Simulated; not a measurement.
# Bi_Mg (+1) in a 72-atom cell of MgF2 (P4_2/mnm), part 2 of 2

How does the lattice of MgF2 (P4_2/mnm) respond to Bi_Mg at charge +1, and which states lie at the filling edge? The model is a cell of 72 host atoms with 1 Mg taken out and 1 Bi put in.

Plane-wave PAW DFT, PBEsol; relaxation and single points of a defect supercell at fixed charge in a uniform background.

So far: Starting point; Geometry, PBEsol.

## Step 3: Single point

Level of this step: plane-wave PAW DFT, PBEsol; single point of a charged defect supercell on the structure relaxed with PBEsol; PAW set soft_1.

Defect states can disperse in a cell of this size, so the energy is taken again at a 2×2×2 shifted mesh, on the relaxed structure. This run also reports how far each state near the gap is spread.

The sampling is now a 2×2×2 shifted mesh.

qp1.point/input.yaml reads:

```yaml
crystal:
  checkpoint: "../qp1.relax.run"
  host: checkpoint
total_charge: 1
basis:
  ecutwfc: 420
  xc_grid: 2
hamiltonian:
  xc: pbesol
  pseudopotentials: { kind: paw, paw: { folder: soft_1 }, xc_functional: pbe }
kpoints:
  mp_grid: { grid: [2, 2, 2], shift: [0.5, 0.5, 0.5] }
scf:
  occupations: { method: fermi_dirac, width: 0.01 }
  max_iter: 60
output:
  forces: true
  eigenvalues: true
  charged_corrections:
    epsilon: [2.03, 2.03, 2.06]
    static_epsilon: [5.73, 5.73, 4.84]
    defect_position: [0.5, 0.5, 0.666667]
  eigenstates: { localisation: true }
  populations: true
  band_densities: [{ bands: [v1, v1] }, { bands: [c1, c1] }]
  write_density: true
  write_potential: true
  volumetric_format: npy
checkpoint:
  read: "../qp1.relax.run"
  write: "../qp1.point.run"
  compress: false
  write_wavefunctions: false
  write_every: 100000
```

The run is started by

```bash
dft run input.yaml --threads 4 --pin off --max-ram 7536MiB --backend cpu --events-out ev --progress --plain --runs-dir out
```

Numbers of over 12 decimals in the logs are rounded to 6 here.

The program printed:

```text
[...]
crystal.checkpoint: the structure is that of <dir>, a `relax` run, at its step 6: its result, under pbesol at a charge of 1 e; 72 atoms read, 0 with a starting moment; crystal.structure_sha256 for this input is
[...]
Crystal: 72 atoms, lattice volume = 791.292 Å³
Basis set: ecut = 420 eV, 15483 PW (Γ), exchange–correlation on 128×128×128 points (8 copies of the dense FFT grid, shifted against one another)
Bands: 362, of which v1, the nominal top of the filled ones, is band 290 counted from 1 (289 counted from 0)
Symmetry: 1 space group operations
[...]
k-points: 4 of 8 (time reversal used)
[...]
Stability of the state it starts from, as read at its close in the unpolarized treatment: not read negative (Ritz values of 1 − χ₀K, real part plus size of imaginary part, from 1.0 to 1.8, by its mixing steps under no symmetry)
[...]
iter 1 solved again at ethr=5.35e-8 eV; its pass at ethr=3.10e-3 eV (dr2=3.10e-4 eV) is discarded
[...]
SCF iter   3: F=-94764.016037 eV  HF=-94764.016037 eV  |F-HF|=1.07e-7  |Δ(HF+E_count)|=   3.88e-7  Δρ=4.69e-6  dr2=4.25e-8  ethr=1.72e-11  ⟨swp⟩=11.5  Hψ=9381  notcnv=0
SCF 1 converged in 3 iterations: F = -94764.016037 eV  dr2 = 4.25e-8
[...]
SCF converged after 3 iterations
Free energy (F): -94764.016037 eV
[...]
Internal energy: -94764.016037 eV  (E = F + TS)
E sigma→0 (E₀):  -94764.016037 eV
Fermi energy:    5.998868 eV
[...]
--- Forces (eV/Å), atoms counted from 1 ---
  atom   1  Mg     0.00004424     0.00038000    -0.00021260
  atom   2  Mg    -0.00050436     0.00061726    -0.00089049
  [... 12 atoms left out ...]
  atom  15  F     -0.00151973    -0.00183772     0.00000139
  [... 12 atoms left out ...]
  atom  28  F     -0.00226107     0.00144832    -0.00089994
  [... 5 atoms left out ...]
  atom  34  F     -0.00128136     0.00221875     0.00075916
  atom  35  F      0.00039356    -0.00013012    -0.00009593
  [... 12 atoms left out ...]
  atom  48  F     -0.00005528    -0.00034545    -0.00194324
  [... 5 atoms left out ...]
  atom  54  F      0.00051021    -0.00013691     0.00194860
  [... 1 atom left out ...]
  atom  56  Mg     0.00090535    -0.00104193    -0.00312366
  [... 5 atoms left out ...]
  atom  62  Mg     0.00110526    -0.00106599     0.00291307
  [... 5 atoms left out ...]
  atom  68  Bi    -0.00064334     0.00063948    -0.00003033
  [... 2 atoms left out ...]
  atom  71  F      0.00173034     0.00145564     0.00011943
  [... 1 atom left out ...]
  max |Σ_I F_I| component: 1.47e-5 eV/Å
[...]
F Makov-Payne    = n/a  (the rows are of the electrons' constant alone; dft place-levels tells what screens the charge)
[...]
--- Band table (eV) ---
[...]
[... further k-points left out ...]
--- Löwdin populations: 72 sites ---
  site symbol       q [e]
     0     Mg      8.3424
     1     Mg      8.3414
  [... 12 atoms left out ...]
    14      F      7.6497
  [... 12 atoms left out ...]
    27      F      7.6543
  [... 5 atoms left out ...]
    33      F      7.6543
    34      F      7.7574
  [... 12 atoms left out ...]
    47      F      7.6546
  [... 5 atoms left out ...]
    53      F      7.6546
  [... 1 atom left out ...]
    55     Mg      8.3432
  [... 5 atoms left out ...]
    61     Mg      8.3432
  [... 5 atoms left out ...]
    67     Bi     13.2462
  [... 2 atoms left out ...]
    70      F      7.6497
  [... 1 atom left out ...]
  spilling = 0.004244 (of n_electrons = 580.000000)
--- Band densities, each state counted as filled ---
  window                                       electrons  max residual (eV)  cut levels
  bands: [v1, v1]                               2.000000             2.1e-9           0
  bands: [c1, c1]                               2.000000             1.4e-4           0
```

Elapsed: 37 s, on 4 threads of Intel Xeon Platinum 8375C at 2.90GHz (Ice Lake), shared host; peak memory 5 GiB; 2.4 min of CPU time.

Under PBEsol at a 2×2×2 shifted mesh the largest force component on this structure is 0.00 eV/Å.

States next to the filling edge at the first k-point, on the run's own zero (eigenstates.tsv). The participation number counts the atoms that a state is spread over, of 72; bands count from 0.

```
spin  band  energy (eV)  occupation  participation  largest share on  share
both   284        2.296        2.00            7.4               F24   0.32
both   285        2.318        2.00           33.0               F64   0.05
both   286        2.352        2.00           21.7                F6   0.09
both   287        2.415        2.00           16.0                F4   0.13
both   288        2.572        2.00           25.9               F24   0.10
both   289        3.106        2.00            8.8              Bi68   0.20
both   290        8.903        0.00            4.6              Bi68   0.43
both   291        9.387        0.00            5.8              Bi68   0.35
both   292        9.774        0.00            7.0              Bi68   0.32
both   293       10.452        0.00           56.0              Bi68   0.07
both   294       11.554        0.00           55.2               F33   0.03
```

Under PBEsol at the first k-point of a 2×2×2 shifted mesh, the highest filled state is spread over 9 of 72 atoms, and the lowest empty one, 5.80 eV above it, is spread over 5 of 72 atoms.

Valence electrons by atom (Löwdin), nearest atoms first, with the excess over far atoms of the same element, which can also hold differences between inequivalent host sites (the log counts sites from 0):

```
atom  distance from the centre (Å)  electrons  excess
Bi68                          0.29     13.246       -
 F54                          2.06      7.655  -0.120
 F48                          2.07      7.655  -0.120
 F15                          2.17      7.650  -0.125
 F71                          2.17      7.650  -0.125
 F34                          2.38      7.654  -0.121
 F28                          2.39      7.654  -0.121
Mg56                          3.17      8.343   0.001
```

Smooth density of the highest filled band in the ab plane at fractional z = 0.667, through the centre, with atoms of Mg and F and Bi within 0.45 Å of it.

Ten steps, logarithmic in the rise over the least value, from '_' (-0.05 Å⁻³) to '@' (0.57 Å⁻³), each cell a mean:
```
====================================================
====================================================
==================++========================++++====
================++++======================++++++====
==================++++====================++++======
====================================++==============
================================++++****++==========
======++++============++++++==++%%%%@@##++==========
======++++++======++++******++++%%@@##**++==========
==========++======++**********==****++==============
================++****++::++**++====================
================++****++__==**++====================
==================++****++++**++====================
==================++++++****++++====================
================**%%**==++++========================
==============++##@@##++============================
============++**@@%%++==============================
==============++##**================================
================++++================================
======++**++========================================
====++**++++========================================
======++============================================
====================================================
====================================================
```
Columns run along a (9.3 Å), rows up along b (9.3 Å). Atoms in or near the plane, at fractional coordinates: Mg at (0.00, 0.01), F at (0.34, 0.33), F at (0.15, 0.15), Mg at (0.00, 0.50), F at (0.36, 0.83), F at (0.17, 0.64), Mg at (0.50, 0.00), F at (0.85, 0.35), F at (0.65, 0.15), Bi at (0.48, 0.52), F at (0.85, 0.85), F at (0.67, 0.66).

Smooth density of the lowest empty band in the ab plane at fractional z = 0.667, through the centre, with atoms of Mg and F and Bi within 0.45 Å of it.

Values in Å⁻³, 13 rows by 16 columns, each cell a mean:
```
0.00 0.00 0.00 0.00 0.00 0.00 0.00 0.00 0.00 0.00 0.00 0.00 0.00 0.00 0.00 0.00
0.00 0.00 0.00 0.00 0.00 0.02 0.01 0.00 0.00 0.00 0.00 0.00 0.00 0.00 0.00 0.00
0.00 0.00 0.00 0.00 0.00 0.05 0.05 0.00 0.00 0.00 0.00 0.00 0.00 0.00 0.00 0.00
0.00 0.00 0.00 0.00 0.00 0.02 0.04 0.04 0.02 0.00 0.02 0.02 0.00 0.00 0.00 0.00
0.00 0.01 0.03 0.07 0.01 0.09 0.20 0.16 0.05 0.00 0.04 0.05 0.00 0.00 0.00 0.00
0.00 0.00 0.00 0.01 0.03 0.15 0.20 0.16 0.03 0.05 0.02 0.01 0.00 0.00 0.00 0.00
0.00 0.00 0.00 0.00 0.02 0.06 0.04 0.09 0.17 0.23 0.08 0.01 0.00 0.00 0.00 0.00
0.00 0.00 0.00 0.00 0.00 0.01 0.01 0.10 0.23 0.18 0.05 0.01 0.00 0.00 0.00 0.00
0.00 0.00 0.00 0.00 0.02 0.06 0.04 0.02 0.05 0.04 0.01 0.00 0.00 0.01 0.00 0.00
0.00 0.00 0.00 0.00 0.00 0.01 0.01 0.00 0.01 0.00 0.00 0.00 0.00 0.00 0.00 0.00
0.00 0.00 0.00 0.00 0.00 0.00 0.00 0.00 0.00 0.00 0.01 0.00 0.00 0.00 0.00 0.00
0.00 0.00 0.00 0.00 0.00 0.00 0.00 0.00 0.00 0.00 0.00 0.00 0.00 0.00 0.00 0.00
0.00 0.00 0.00 0.00 0.00 0.00 0.00 0.00 0.00 0.00 0.00 0.00 0.00 0.00 0.00 0.00
```
Columns run along a (9.3 Å), rows up along b (9.3 Å). Atoms in or near the plane, at fractional coordinates: Mg at (0.00, 0.01), F at (0.34, 0.33), F at (0.15, 0.15), Mg at (0.00, 0.50), F at (0.36, 0.83), F at (0.17, 0.64), Mg at (0.50, 0.00), F at (0.85, 0.35), F at (0.65, 0.15), Bi at (0.48, 0.52), F at (0.85, 0.85), F at (0.67, 0.66).

Valence density in the ab plane at fractional z = 0.667, through the centre, with atoms of Mg and F and Bi within 0.45 Å of it. It is the smooth field of the valence electrons, not physical close to the nuclei.

Ten steps, logarithmic in the rise over the least value, from '_' (0 e/Å³) to '@' (22 e/Å³), each cell a mean:
```
%%++..________________--%%@@##..__________......--##
::..____________..::::..--==::__________..--==--::::
______________::==**++::..____________..--**##**--..
____________..--##%%##==..____________..==##%%##--..
____________..--**##**--..____________..::++**++::__
________........--==--..________..........::::::____
____..--==--::........________..==++++::..__________
____::++##**--..____________..::**%%##==..__________
__..--**%%##==..____..::::::::--**%%##==..__________
....::++**++--..__..::==++++--::--++==::____________
**==..::::::..____..==**####++::......__________..++
@@##::____________..==**####++::..______________--%%
@@**::____________..--++****==::__________......--##
==::__________..::::::--==--::..________..--==--..--
____________..--++++==::....__________..--**##++::..
____________..++##%%**::______________..==##%%**--__
____________..==####++::______________..--****==::__
______........::====--..________..........::::::____
____::====--........__________::==++--..____________
__..==####++::______________..==##%%**::____________
__::++%%%%++::______________..==##%%**::____________
....--++++--..____________....--++++--..__________..
##==..::::..__________..++**==........__________::**
@@##..________________==%%@@##::________________++@@
```
Columns run along a (9.3 Å), rows up along b (9.3 Å). Atoms in or near the plane, at fractional coordinates: Mg at (0.00, 0.01), F at (0.34, 0.33), F at (0.15, 0.15), Mg at (0.00, 0.50), F at (0.36, 0.83), F at (0.17, 0.64), Mg at (0.50, 0.00), F at (0.85, 0.35), F at (0.65, 0.15), Bi at (0.48, 0.52), F at (0.85, 0.85), F at (0.67, 0.66).

From the caveats of place-levels on the PBEsol run of this state at a 2×2×2 shifted mesh, each cut to its opening words:

- charge +1: it parts from the run at its places by a charge that spreads by about 1.6 Å along one vector (1.6 Å or more is wide), by its potential at epsilon [2.03, 2.03, [...]
- charge +1: its alignment with the host at atomic sites is doubtful: the mean over the far sites moves by +0.0789 eV from their farther parts to their nearer, more than [...]
- charge +1: its displacements don't fall off away from the defect: farther atoms stand 0.032 Å off the host's places

## Step 4: What came out

| Quantity | Value |
| --- | --- |
| charge | +1 |
| total moment | none, the run has no spin polarisation |
| energy gained in the first finished relaxation of this state as set up | 4.10 eV, from the randomly displaced start |
| largest displacement from the ideal sites | 0.40 Å |
| neighbours of Bi68 | F 2.20, F 2.20, F 2.22, F 2.22, F 2.25, F 2.25 Å |
| move of Bi68 off its site | 0.29 Å |
| highest filled state at the first k-point | spread over 9 of 72 atoms |
| lowest empty state at the first k-point | 5.80 eV above it, spread over 5 of 72 atoms |

**Reading.** At charge +1 the cell relaxes by 4.10 eV from its start (a figure that depends in part on that start) in its first finished relaxation; after the last one (PBEsol) atoms stand up to 0.40 Å from the ideal sites; at the first k-point the highest filled state is spread over 9 of 72 atoms and the lowest empty one lies 5.80 eV above it. place-levels (PBEsol) holds charge +1 at 0 μB, and puts (+1/0) at 5.45 eV above the valence top, with a gap of 6.89 eV. The energy fell by 4.100 eV from the randomly displaced start; against the sites as typed, F34 ends farthest off, by 0.40 Å, once the mean shift is taken out. Against a neutral run at the same places, place-levels reads the difference in charge as wide (1.62 Å where it is widest against the cell, wide from 1.61 Å); the carrier so read can be that of either run. Limits: PBEsol makes the gap too small and tends to spread out bound carriers; spin–orbit coupling, which can matter with heavy atoms, is left out.

[Logs are printed without paths, hosts, clocks, repeated set-up lines and the standing remarks that a program may print on its own settings, such as how far it seeks lower states.]

[Hosts, paths, dates, database ids (printed as entryN), source tags and the programs' standing remarks are cut or masked in the printed files.]

[A defect's name tells the site on which it was built; relaxed atoms can leave that site.]

[For some hosts the program warned that the k-mesh of the response run may be too coarse for force constants and the static dielectric constant; such warnings are not shown here.]
